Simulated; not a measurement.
# V_O (site 1) in PdSO4 (C2/c), charge +1

How does the lattice of PdSO4 (C2/c) respond to V_O (site 1) at charge +1, and which states lie at the filling edge? The model is a cell of 48 host atoms with 1 O taken out.

Main program and level: unnamed code; plane-wave PAW DFT, LDA and PBEsol; relaxation and single points of a defect supercell at fixed charge in a uniform background.

### Step 1. The starting structure

The cell holds 47 atoms: 8 Pd, 8 S and 31 O. Its edges and angles: a = 9.663 Å, b = 9.355 Å, c = 9.505 Å, α = 61.6°, β = 72.9°, γ = 59.9°. It derives from PdSO4 (space group C2/c). Nearest the centre at fractional (0.646, 0.442, 0.569): S11 at 1.48 Å, Pd8 at 1.98 Å, O23 at 2.38 Å, O19 at 2.42 Å, O43 at 2.46 Å, O20 at 2.70 Å, O26 at 2.90 Å, O37 at 2.93 Å. The cell carries charge +1.

The host's dielectric constants go in as inputs: principal values (3.84, 4.15, 4.88) for the electrons alone, principal values (5.25, 5.51, 6.63) with the ions, computed on the host (DFPT, LDA).

The cell's shortest repeat is 9.4 Å.

Spin is on, and the cell's moment is fixed at 1 μB.

### Step 2. Geometry, LDA

The atoms start from small random displacements. Forces are taken at the zone centre alone. The cell holds 1 electron fewer than the neutral one, with a uniform background that keeps it neutral on the whole. The electron count is odd, so at least one spin is unpaired; this run locks the moment at 1 μB.

qp1_M1.relax/input.yaml

```yaml
crystal:
  lattice:
    - [-1.42657716, 6.12807884, 7.33403618]
    - [5.839451, 0.0, 7.30859539]
    - [7.26602816, 6.12807884, -0.02544079]
  atoms:
    - { symbol: Pd, position: [0.0, 0.5, 0.25] }
    - { symbol: Pd, position: [0.0, 0.5, 0.75] }
    - { symbol: Pd, position: [0.5, 0.0, 0.25] }
    - { symbol: Pd, position: [0.5, 0.0, 0.75] }
    - { symbol: Pd, position: [0.0, 0.0, 0.25] }
    - { symbol: Pd, position: [0.0, 0.0, 0.75] }
    - { symbol: Pd, position: [0.5, 0.5, 0.25] }
    - { symbol: Pd, position: [0.5, 0.5, 0.75] }
    - { symbol: S, position: [0.16438626, 0.08561374, 0.41438626] }
    - { symbol: S, position: [0.16438626, 0.08561374, 0.91438626] }
    - { symbol: S, position: [0.66438626, 0.58561374, 0.41438626] }
    - { symbol: S, position: [0.66438626, 0.58561374, 0.91438626] }
    - { symbol: S, position: [0.33561374, 0.41438626, 0.08561374] }
    - { symbol: S, position: [0.33561374, 0.41438626, 0.58561374] }
    - { symbol: S, position: [0.83561374, 0.91438626, 0.08561374] }
    - { symbol: S, position: [0.83561374, 0.91438626, 0.58561374] }
    - { symbol: O, position: [0.16635356, 0.04505252, 0.28044555] }
    - { symbol: O, position: [0.16635356, 0.04505252, 0.78044555] }
    - { symbol: O, position: [0.66635356, 0.54505252, 0.28044555] }
    - { symbol: O, position: [0.66635356, 0.54505252, 0.78044555] }
    - { symbol: O, position: [0.03044555, 0.25814837, 0.41635356] }
    - { symbol: O, position: [0.03044555, 0.25814837, 0.91635356] }
    - { symbol: O, position: [0.53044555, 0.75814837, 0.41635356] }
    - { symbol: O, position: [0.53044555, 0.75814837, 0.91635356] }
    - { symbol: O, position: [0.33364644, 0.45494748, 0.21955445] }
    - { symbol: O, position: [0.33364644, 0.45494748, 0.71955445] }
    - { symbol: O, position: [0.83364644, 0.95494748, 0.21955445] }
    - { symbol: O, position: [0.83364644, 0.95494748, 0.71955445] }
    - { symbol: O, position: [0.46955445, 0.24185163, 0.08364644] }
    - { symbol: O, position: [0.46955445, 0.24185163, 0.58364644] }
    - { symbol: O, position: [0.96955445, 0.74185163, 0.08364644] }
    - { symbol: O, position: [0.96955445, 0.74185163, 0.58364644] }
    - { symbol: O, position: [0.18101711, 0.40693503, 0.10443972] }
    - { symbol: O, position: [0.18101711, 0.40693503, 0.60443972] }
    - { symbol: O, position: [0.68101711, 0.90693503, 0.10443972] }
    - { symbol: O, position: [0.68101711, 0.90693503, 0.60443972] }
    - { symbol: O, position: [0.35443972, 0.55760814, 0.43101711] }
    - { symbol: O, position: [0.35443972, 0.55760814, 0.93101711] }
    - { symbol: O, position: [0.85443972, 0.05760814, 0.43101711] }
    - { symbol: O, position: [0.85443972, 0.05760814, 0.93101711] }
    - { symbol: O, position: [0.31898289, 0.09306497, 0.39556028] }
    - { symbol: O, position: [0.31898289, 0.09306497, 0.89556028] }
    - { symbol: O, position: [0.81898289, 0.59306497, 0.39556028] }
    - { symbol: O, position: [0.81898289, 0.59306497, 0.89556028] }
    - { symbol: O, position: [0.14556028, 0.94239186, 0.06898289] }
    - { symbol: O, position: [0.14556028, 0.94239186, 0.56898289] }
    - { symbol: O, position: [0.64556028, 0.44239186, 0.06898289] }
  host:
    repeats: [1, 1, 1]
    atoms:
      - { symbol: Pd, position: [0.0, 0.5, 0.25] }
      - { symbol: Pd, position: [0.0, 0.5, 0.75] }
      # ... 46 more atoms of the perfect host
total_charge: 1
basis:
  ecutwfc: 420
  xc_grid: 2
hamiltonian:
  xc: lda
kpoints:
  mp_grid: { grid: [1, 1, 1] }
magnetization:
  spin_polarized: true
  initial_magnetization: 1
  spin_locking: { lock_magnetization: hard }
scf:
  occupations: { method: fixed }
  max_iter: 80
output:
  forces: true
  charged_corrections:
    epsilon: [[4.16, 0.0, -0.48], [0.0, 4.15, 0.0], [-0.48, 0.0, 4.56]]
    static_epsilon: [[5.67, 0.0, -0.63], [0.0, 5.51, 0.0], [-0.63, 0.0, 6.21]]
    defect_position: [0.643647, 0.451239, 0.564137]
relax:
  f_tol: 0.02
  max_steps: 80
  random_displacement: { seed: 2943 }
checkpoint:
  write: "../qp1_M1.relax.run"
  compress: false
  write_wavefunctions: true
  write_every: 100000
```

Started as:

```
$ dft run input.yaml --threads 4 --pin off --max-ram 6594MiB --backend cpu --events-out ev --progress --plain --runs-dir out
```

Numbers of over 12 decimals in the logs are rounded to 6 here.

The log of the run:

```text
[... repeated set-up lines and file paths are left out, and long positions are rounded to six places ...]
Engine: dft, aarch64-unknown-linux-gnu
Pseudopotentials: kind: paw
Pseudopotential: Pd, paw, valence charge 18, recommended cutoff 420 eV (normal), Pd.paw
Pseudopotential: S, paw, valence charge 6, recommended cutoff 420 eV (normal), S.paw
Pseudopotential: O, paw, valence charge 6, recommended cutoff 420 eV (normal), O.paw
Functional definition: SPW92
  exchange = slater_x
  correlation = pw_c
Crystal: 47 atoms, lattice volume = 652.677 Å³
Basis set: ecut = 420 eV, 12737 PW (Γ), exchange–correlation on 144×128×128 points (8 copies of the dense FFT grid, shifted against one another)
Bands: 236, of which v1, the nominal top of the filled ones, is band 189 counted from 1 (188 counted from 0)
Symmetry: 1 space group operations
k-points: 1
Non-local potential: Pd, projectors of the file, l = 0: 2, l = 1: 2, l = 2: 2, l = 3: 1
Non-local potential: S, projectors of the file, l = 0: 2, l = 1: 2, l = 2: 2
Non-local potential: O, projectors of the file, l = 0: 2, l = 1: 2, l = 2: 1
PAW form: soft (Blöchl's): semilocal exchange-correlation on the pseudo side does not see the compensation charge
PAW frozen core: Pd, regenerated for the run's functional, and the local potential with it (the file was generated under x = pbe(κ = 0.804, μ = 0.219515), c = pbe(β = 0.066725))
PAW frozen core: S, regenerated for the run's functional, and the local potential with it (the file was generated under x = pbe(κ = 0.804, μ = 0.219515), c = pbe(β = 0.066725))
PAW frozen core: O, regenerated for the run's functional, and the local potential with it (the file was generated under x = pbe(κ = 0.804, μ = 0.219515), c = pbe(β = 0.066725))
PAW one-centre angular grid: Pd, 590 points (default); XC on 64 Gauss nodes
PAW one-centre angular grid: S, 110 points (default); XC on 64 Gauss nodes
PAW one-centre angular grid: O, 110 points (default); XC on 64 Gauss nodes
Initial density: superposition of atomic densities (chi_scale 0.1, normalization cell, long waves kept (reshape's long-wave potential 0.11 eV rms))
Starting moments: Σ|m| = 1 μB on 47 of 47 sites
Initial wavefunctions: pseudopotential atomic-orbital guess
Functional: x = slater, c = lda
SCF iter   1: F=—  HF=-78918.422177 eV  |F-HF|=—  |Δ(HF+E_count)|=         —  Δρ=6.95e-2 (↑6.74e-2 ↓6.95e-2)  dr2=9.00e1  dr2_m=1.55e-1  M=1.000 μB ∫|m|=1.050 μB  β_m=0.30  ethr=3.10e-3  ⟨swp⟩=4.0  Hψ=1728  notcnv=0  defer=78
preconditioner: auto → Resta (q_TF=auto, 2.490 Å⁻¹)  ε∞=4.1  [insulator: Δε(μ)=0.057 eV  Ē_g=14.532 eV  n_scr=170 (ndim 8)  ℏωp=25.7 eV  f_vac=0.200  ε∞_Penn≈4.1]
spin=Collinear: Resta preconditioning applied to the charge; magnetization (m = ρ↑ − ρ↓) channel mixes plain (no charge-response kernel on spin).
SCF iter   2: F=—  HF=-78898.843234 eV  |F-HF|=—  |Δ(HF+E_count)|=    1.96e1  Δρ=3.55e-2 (↑3.45e-2 ↓3.55e-2)  dr2=1.71e1  dr2_m=1.03e-1  M=1.000 μB ∫|m|=1.038 μB  β_m=0.39  ethr=3.10e-3  ⟨swp⟩=3.0  Hψ=822  notcnv=0  defer=91
SCF iter   3: F=—  HF=-78894.852308 eV  |F-HF|=—  |Δ(HF+E_count)|=    3.99e0  Δρ=1.98e-2 (↑1.53e-2 ↓1.98e-2)  dr2=4.61e0  dr2_m=2.01e-1  M=1.000 μB ∫|m|=1.073 μB  β_m=0.43  ethr=3.10e-3  ⟨swp⟩=2.0  Hψ=748  notcnv=0  defer=86
SCF iter   4: F=—  HF=-78894.274511 eV  |F-HF|=—  |Δ(HF+E_count)|=   5.78e-1  Δρ=1.13e-2 (↑8.69e-3 ↓1.13e-2)  dr2=1.53e0  dr2_m=6.09e-2  M=1.000 μB ∫|m|=1.058 μB  β_m=0.44  ethr=1.22e-3  ⟨swp⟩=2.0  Hψ=467  notcnv=0  defer=87
SCF iter   5: F=—  HF=-78894.043007 eV  |F-HF|=—  |Δ(HF+E_count)|=   2.32e-1  Δρ=5.14e-3 (↑3.20e-3 ↓5.14e-3)  dr2=2.16e-1  dr2_m=2.52e-2  M=1.000 μB ∫|m|=1.064 μB  β_m=0.47  ethr=4.06e-4  ⟨swp⟩=2.0  Hψ=534  notcnv=0  defer=91
SCF iter   6: F=—  HF=-78894.033233 eV  |F-HF|=—  |Δ(HF+E_count)|=   9.77e-3  Δρ=4.19e-3 (↑1.39e-3 ↓4.19e-3)  dr2=2.17e-1  dr2_m=1.98e-2  M=1.000 μB ∫|m|=1.074 μB  β_m=0.42  ethr=5.73e-5  ⟨swp⟩=2.0  Hψ=641  notcnv=0  defer=91
SCF iter   7: F=—  HF=-78894.020808 eV  |F-HF|=—  |Δ(HF+E_count)|=   1.24e-2  Δρ=3.31e-3 (↑7.04e-4 ↓3.31e-3)  dr2=8.93e-2  dr2_m=1.58e-2  M=1.000 μB ∫|m|=1.071 μB  β_m=0.43  ethr=5.73e-5  ⟨swp⟩=2.0  Hψ=433  notcnv=0  defer=91
SCF iter   8: F=—  HF=-78894.018969 eV  |F-HF|=—  |Δ(HF+E_count)|=   1.84e-3  Δρ=1.10e-3 (↑5.00e-4 ↓1.10e-3)  dr2=1.27e-2  dr2_m=1.41e-3  M=1.000 μB ∫|m|=1.074 μB  β_m=0.40  ethr=2.37e-5  ⟨swp⟩=2.0  Hψ=398  notcnv=0  defer=89
SCF iter   9: F=—  HF=-78894.018265 eV  |F-HF|=—  |Δ(HF+E_count)|=   7.04e-4  Δρ=7.59e-4 (↑2.52e-4 ↓7.59e-4)  dr2=4.09e-3  dr2_m=7.97e-4  M=1.000 μB ∫|m|=1.073 μB  β_m=0.44  ethr=3.37e-6  ⟨swp⟩=2.0  Hψ=445  notcnv=0  defer=89
SCF iter  10: F=—  HF=-78894.017553 eV  |F-HF|=—  |Δ(HF+E_count)|=   7.12e-4  Δρ=4.46e-4 (↑1.23e-4 ↓4.46e-4)  dr2=1.60e-3  dr2_m=2.82e-4  M=1.000 μB ∫|m|=1.075 μB  β_m=0.54  ethr=1.09e-6  ⟨swp⟩=1.5  Hψ=395  notcnv=0  defer=78
SCF iter  11: F=—  HF=-78894.017575 eV  |F-HF|=—  |Δ(HF+E_count)|=   2.22e-5  Δρ=1.79e-4 (↑7.39e-5 ↓1.79e-4)  dr2=4.69e-4  dr2_m=3.52e-5  M=1.000 μB ∫|m|=1.075 μB  β_m=0.48  ethr=4.25e-7  ⟨swp⟩=2.0  Hψ=569  notcnv=0  defer=78
SCF iter  12: F=—  HF=-78894.017548 eV  |F-HF|=—  |Δ(HF+E_count)|=   2.74e-5  Δρ=5.51e-5 (↑3.47e-5 ↓5.51e-5)  dr2=5.37e-5  dr2_m=3.13e-6  M=1.000 μB ∫|m|=1.076 μB  β_m=0.49  ethr=1.24e-7  ⟨swp⟩=2.0  Hψ=513  notcnv=0  defer=78
SCF iter  13: F=—  HF=-78894.017551 eV  |F-HF|=—  |Δ(HF+E_count)|=   2.92e-6  Δρ=3.27e-5 (↑1.89e-5 ↓3.27e-5)  dr2=1.96e-5  dr2_m=1.20e-6  M=1.000 μB ∫|m|=1.076 μB  β_m=0.50  ethr=1.42e-8  ⟨swp⟩=2.0  Hψ=539  notcnv=0  defer=78
SCF iter  14: F=—  HF=-78894.017553 eV  |F-HF|=—  |Δ(HF+E_count)|=   2.36e-6  Δρ=3.23e-5 (↑1.08e-5 ↓3.23e-5)  dr2=1.39e-5  dr2_m=1.16e-6  M=1.000 μB ∫|m|=1.076 μB  β_m=0.46  ethr=2.65e-9  ⟨swp⟩=3.0  Hψ=1231  notcnv=0
SCF iter  15: F=—  HF=-78894.017553 eV  |F-HF|=—  |Δ(HF+E_count)|=   6.54e-8  Δρ=1.49e-5 (↑6.38e-6 ↓1.49e-5)  dr2=3.52e-6  dr2_m=2.53e-7  M=1.000 μB ∫|m|=1.076 μB  β_m=0.46  ethr=2.65e-9  ⟨swp⟩=3.0  Hψ=1204  notcnv=0
SCF iter  16: F=—  HF=-78894.017553 eV  |F-HF|=—  |Δ(HF+E_count)|=   3.16e-7  Δρ=1.20e-5 (↑4.37e-6 ↓1.20e-5)  dr2=1.60e-6  dr2_m=1.80e-7  M=1.000 μB ∫|m|=1.076 μB  β_m=0.43  ethr=9.34e-10  ⟨swp⟩=2.0  Hψ=857  notcnv=0
SCF iter  17: F=—  HF=-78894.017553 eV  |F-HF|=—  |Δ(HF+E_count)|=   1.60e-7  Δρ=1.51e-5 (↑3.10e-6 ↓1.51e-5)  dr2=2.29e-6  dr2_m=2.99e-7  M=1.000 μB ∫|m|=1.076 μB  β_m=0.35  ethr=4.24e-10  ⟨swp⟩=2.0  Hψ=857  notcnv=0
[...]
[... the SCF cycles and remarks between the steps are left out from here to the last step ...]
relax step   2: F+E_penalty+E_count = -78896.06314355 eV  Δ(F+E_penalty+E_count) = -2.046e0 eV  max|allowed force component| = 4.006e0 eV/Å  Δτ_max = 0.1702 Å  (11 SCF iters, dr2 threshold 1.00e-4 eV, accepted)
relax step   3: F+E_penalty+E_count = -78897.30755620 eV  Δ(F+E_penalty+E_count) = -1.244e0 eV  max|allowed force component| = 1.022e0 eV/Å  Δτ_max = 0.1938 Å  (11 SCF iters, dr2 threshold 1.00e-4 eV, accepted)
relax step   4: F+E_penalty+E_count = -78897.46008799 eV  Δ(F+E_penalty+E_count) = -1.525e-1 eV  max|allowed force component| = 7.080e-1 eV/Å  Δτ_max = 0.0761 Å  (11 SCF iters, dr2 threshold 6.79e-5 eV, accepted)
relax step   5: F+E_penalty+E_count = -78897.44135583 eV  Δ(F+E_penalty+E_count) = +1.873e-2 eV  max|allowed force component| = 7.488e-1 eV/Å  Δτ_max = 0.2000 Å  (12 SCF iters, dr2 threshold 3.26e-5 eV, rejected (line search))
relax step   6: F+E_penalty+E_count = -78897.54528672 eV  Δ(F+E_penalty+E_count) = -8.520e-2 eV  max|allowed force component| = 1.669e-1 eV/Å  Δτ_max = 0.0981 Å  (15 SCF iters, accepted)
relax step   7: F+E_penalty+E_count = -78897.54936024 eV  Δ(F+E_penalty+E_count) = -4.074e-3 eV  max|allowed force component| = 3.783e-1 eV/Å  Δτ_max = 0.0982 Å  (13 SCF iters, dr2 threshold 1.74e-6 eV, accepted)
relax step   8: F+E_penalty+E_count = -78897.55997951 eV  Δ(F+E_penalty+E_count) = -1.062e-2 eV  max|allowed force component| = 7.368e-2 eV/Å  Δτ_max = 0.0364 Å  (10 SCF iters, dr2 threshold 8.94e-6 eV, accepted)
relax step   9: F+E_penalty+E_count = -78897.56268552 eV  Δ(F+E_penalty+E_count) = -2.706e-3 eV  max|allowed force component| = 8.591e-2 eV/Å  Δτ_max = 0.0548 Å  (12 SCF iters, accepted)
relax step  10: F+E_penalty+E_count = -78897.56422298 eV  Δ(F+E_penalty+E_count) = -1.537e-3 eV  max|allowed force component| = 4.606e-2 eV/Å  Δτ_max = 0.0179 Å  (11 SCF iters, dr2 threshold 4.61e-7 eV, accepted)
relax step  11: F+E_penalty+E_count = -78897.56485088 eV  Δ(F+E_penalty+E_count) = -6.279e-4 eV  max|allowed force component| = 1.204e-2 eV/Å  Δτ_max = 0.0120 Å  (10 SCF iters, dr2 threshold 6.10e-7 eV, accepted)
iter 1 solved again at ethr=8.44e-12 eV; its pass at ethr=3.10e-3 eV (dr2=3.18e-8 eV) is discarded
SCF iter   1: F=—  HF=-78897.564851 eV  |F-HF|=—  |Δ(HF+E_count)|=         —  Δρ=1.16e-6 (↑9.52e-7 ↓1.16e-6)  dr2=3.19e-8  dr2_m=3.82e-10  M=1.000 μB ∫|m|=1.068 μB  β_m=0.30  ethr=8.44e-12  ⟨swp⟩=1.0  Hψ=1148  notcnv=0  defer=78
SCF iter   2: F=-78897.564851 eV  HF=-78897.564851 eV  |F-HF|=2.08e-9  |Δ(HF+E_count)|=   1.92e-9  Δρ=4.96e-7 (↑4.56e-7 ↓4.96e-7)  dr2=7.62e-9  dr2_m=6.06e-11  M=1.000 μB ∫|m|=1.068 μB  ethr=8.44e-12  ⟨swp⟩=2.5  Hψ=854  notcnv=0
SCF 12 converged in 2 iterations: F = -78897.564851 eV  dr2 = 7.62e-9
relax step  12: F+E_penalty+E_count = -78897.56485090 eV  Δ(F+E_penalty+E_count) = -1.591e-8 eV  max|allowed force component| = 1.206e-2 eV/Å  Δτ_max = 0.0000 Å  (2 SCF iters, accepted)
NSCF: frozen V_eff on 1 k-points
the band table was solved once a step of the walk had ended and its energy, with any forces and stress, was formed, with the checks that follow a solve (2054 applications of the Hamiltonian). They found nothing against the state; [...]
SCF converged after 2 iterations
Magnetization: 1.0000 μB (189.0000 up, 188.0000 down)
Absolute magnetization: 1.0595 μB (∫|ρ↑−ρ↓|, with the PAW one-centre terms)
Spin contamination: 0.0004 ħ² per cell (⟨S²⟩ above its minimum at these occupations)
Per-site moments (μB) at R_I (Å): [(0.051148, 0.811373), (0.073822, 0.811228), (0.091816, 0.804454), [... 44 left out ...]
Free energy (F): -78897.564851 eV
Harris-Foulkes:  -78897.564851 eV  (|F-HF|=2.08e-9)
Internal energy: -78897.564851 eV  (E = F + TS)
E sigma→0 (E₀):  -78897.564851 eV
Fermi energy:    5.069323 (↑ 5.040936, ↓ 5.069323) eV
--- Per-component energies (eV) ---
  E_band       = -4187.444470
  E_kinetic    = 10442.058997
  E_local      = -42077.465439  (includes V_loc(G=0)·N_el)
  E_nonlocal   = 3564.458074
  E_hartree    = 16490.469013
  E_xc         = -4328.040016
  E_vxc        = -5245.031948  (∫ρ·V_xc dr)
  E_paw        = -38106.453801  (= ΣΔE_a)
  E_vpaw       = -3852.482075  (= ΣTr[D̂ρ^β])
  E_aug_tail   = 0.079655  (compensation charges beyond the density's cutoff)
  E_ewald      = -24892.347351
  E_core_change = 9.676016  (= ΣΔE_core)
  E_smearing   = -0.000000  (= −TS)
  E_closure    = -0.000000  (closes the sum)
  E_deformation_potential = 11.908613  (in the stress; not in F)
  Σ components = -78897.564851   (vs F -78897.564851, Δ=0.00e0)
--- Forces (eV/Å), atoms counted from 1 ---
  atom   1  Pd    -0.00406954     0.00430274    -0.00396721
  atom   2  Pd    -0.00205100     0.00205286     0.00128341
  [... 5 atoms left out ...]
  atom   8  Pd    -0.00150825    -0.00050092     0.00065495
  [... 2 atoms left out ...]
  atom  11  S     -0.00356875     0.01122348    -0.00885907
  [... 2 atoms left out ...]
  atom  14  S      0.01205924     0.01035776     0.00299392
  [... 4 atoms left out ...]
  atom  19  O      0.00002146     0.00064000     0.00220770
  atom  20  O      0.00442060    -0.00250215    -0.00059090
  [... 2 atoms left out ...]
  atom  23  O     -0.00527353    -0.00475926     0.00376829
  [... 2 atoms left out ...]
  atom  26  O     -0.00166989    -0.00029854    -0.00331091
  [... 3 atoms left out ...]
  atom  30  O     -0.00662300    -0.00357313     0.00016938
  [... 6 atoms left out ...]
  atom  37  O     -0.00180648    -0.00211686    -0.00244903
  [... 5 atoms left out ...]
  atom  43  O      0.00107483    -0.00298000     0.00380556
  [... 4 atoms left out ...]
  max |Σ_I F_I| component: 2.09e-5 eV/Å
--- Charged-cell corrections in eV (Makov–Payne, q = +1.000 e, ε = [[5.670, 0.000, -0.630], [0.000, 5.510, 0.000], [-0.630, 0.000, 6.210]]) ---
  F (periodic)     = -78897.564851  (uncorrected; the corrections below are reported, never added to it)
  E_corr1          = +0.415342  (monopole, q²α_M/2ε̄L, of the cell on which ε is isotropic)
  F Makov-Payne    = -78897.149509  (F + E_corr1; no measured alignment; for a localised charge, not one spread in a band: unchecked)
  no potential alignment in this run, which stands beside a crystal: run the host's input off dft write-host-input, and read the two finished runs by dft place-levels (neither reads a slab, a wire or a sheet, whose cell leaves a vacuum)
--- Band table (eV) ---
  k-point 0 ↑: bands = ["-78.8032", "-78.7893", "-78.7763", "-78.7356", [... 228 left out ...] "13.5364", "13.5669", "13.5942", "13.7027"]
  k-point 0 ↓: bands = ["-78.7227", "-78.7198", "-78.6898", "-78.6897", [... 228 left out ...] "13.5452", "13.5776", "13.6085", "13.7131"]
--- Relaxed structure (12 steps of the walk, 11 accepted, 0 SCFs on fresh bases) ---
  F+E_penalty+E_count = -78897.56485090 eV   max|allowed force component| = 1.206e-2 eV/Å
  atoms:
    - { symbol: Pd, position: [-0.009419, 0.500809, 0.261626] }
    - { symbol: Pd, position: [0.004378, 0.499980, 0.753933] }
    [... 5 atoms left out ...]
    - { symbol: Pd, position: [0.522767, 0.507436, 0.716582] }
    [... 2 atoms left out ...]
    - { symbol: S, position: [0.647084, 0.577336, 0.455980] }
    [... 2 atoms left out ...]
    - { symbol: S, position: [0.338256, 0.410791, 0.578047] }
    [... 4 atoms left out ...]
    - { symbol: O, position: [0.660014, 0.498450, 0.343283] }
    - { symbol: O, position: [0.683746, 0.538800, 0.776144] }
    [... 2 atoms left out ...]
    - { symbol: O, position: [0.517990, 0.767678, 0.413040] }
    [... 2 atoms left out ...]
    - { symbol: O, position: [0.353167, 0.455200, 0.701248] }
    [... 3 atoms left out ...]
    - { symbol: O, position: [0.468624, 0.237300, 0.574001] }
    [... 6 atoms left out ...]
    - { symbol: O, position: [0.345443, 0.555411, 0.419151] }
    [... 5 atoms left out ...]
    - { symbol: O, position: [0.810506, 0.571790, 0.430925] }
    [... 4 atoms left out ...]
```

The job ended after 89 s (4 threads of Arm Neoverse V2, shared host; peak memory 1.2 GiB).

Relaxation path:

```csv
step,energy less that of the first step (eV),largest force component (eV/Å)
1,0.0000,6.4430
2,-2.0456,4.0064
3,-3.2900,1.0217
4,-3.4425,0.7080
5,-3.4238,0.7488
6,-3.5277,0.1669
7,-3.5318,0.3783
8,-3.5424,0.0737
9,-3.5451,0.0859
10,-3.5467,0.0461
11,-3.5473,0.0120
12,-3.5473,0.0121
```

Relaxation step 5 was tried and not accepted.

The atoms that moved most (Å, from the sites as typed, ahead of the random displacement, the mean shift of all atoms taken out):

```csv
atom,dx,dy,dz,length
O19,0.191,0.348,-0.372,0.544
S11,0.276,0.151,-0.172,0.359
Pd8,-0.234,-0.064,0.238,0.340
O43,0.143,0.166,-0.202,0.298
O26,-0.162,0.009,0.162,0.229
O38,-0.204,-0.096,0.015,0.226
O25,-0.082,-0.121,0.157,0.214
O37,-0.089,-0.126,-0.066,0.167
```

The largest force component ends at 0.0121 eV/Å, within the tolerance of 0.02 eV/Å. The energy fell by 3.55 eV, counted from the randomly displaced start.

Neighbours of the ideal centre at the end:

```csv
atom,distance (Å)
S11,1.212
Pd8,1.690
O19,1.930
O43,2.218
O23,2.451
O20,2.697
O26,2.701
O37,3.079
S14,3.101
O30,3.124
```

(Continued in part 2 of 2.)

[Logs are printed without paths, hosts, clocks, repeated set-up lines and the standing remarks that a program may print on its own settings, such as how far it seeks lower states.]

[Hosts, paths, dates, database ids (printed as entryN), source tags and the programs' standing remarks are cut or masked in the printed files.]

[A defect's name tells the site on which it was built; relaxed atoms can leave that site.]

[For some hosts the program warned that the k-mesh of the response run may be too coarse for force constants and the static dielectric constant; such warnings are not shown here.]
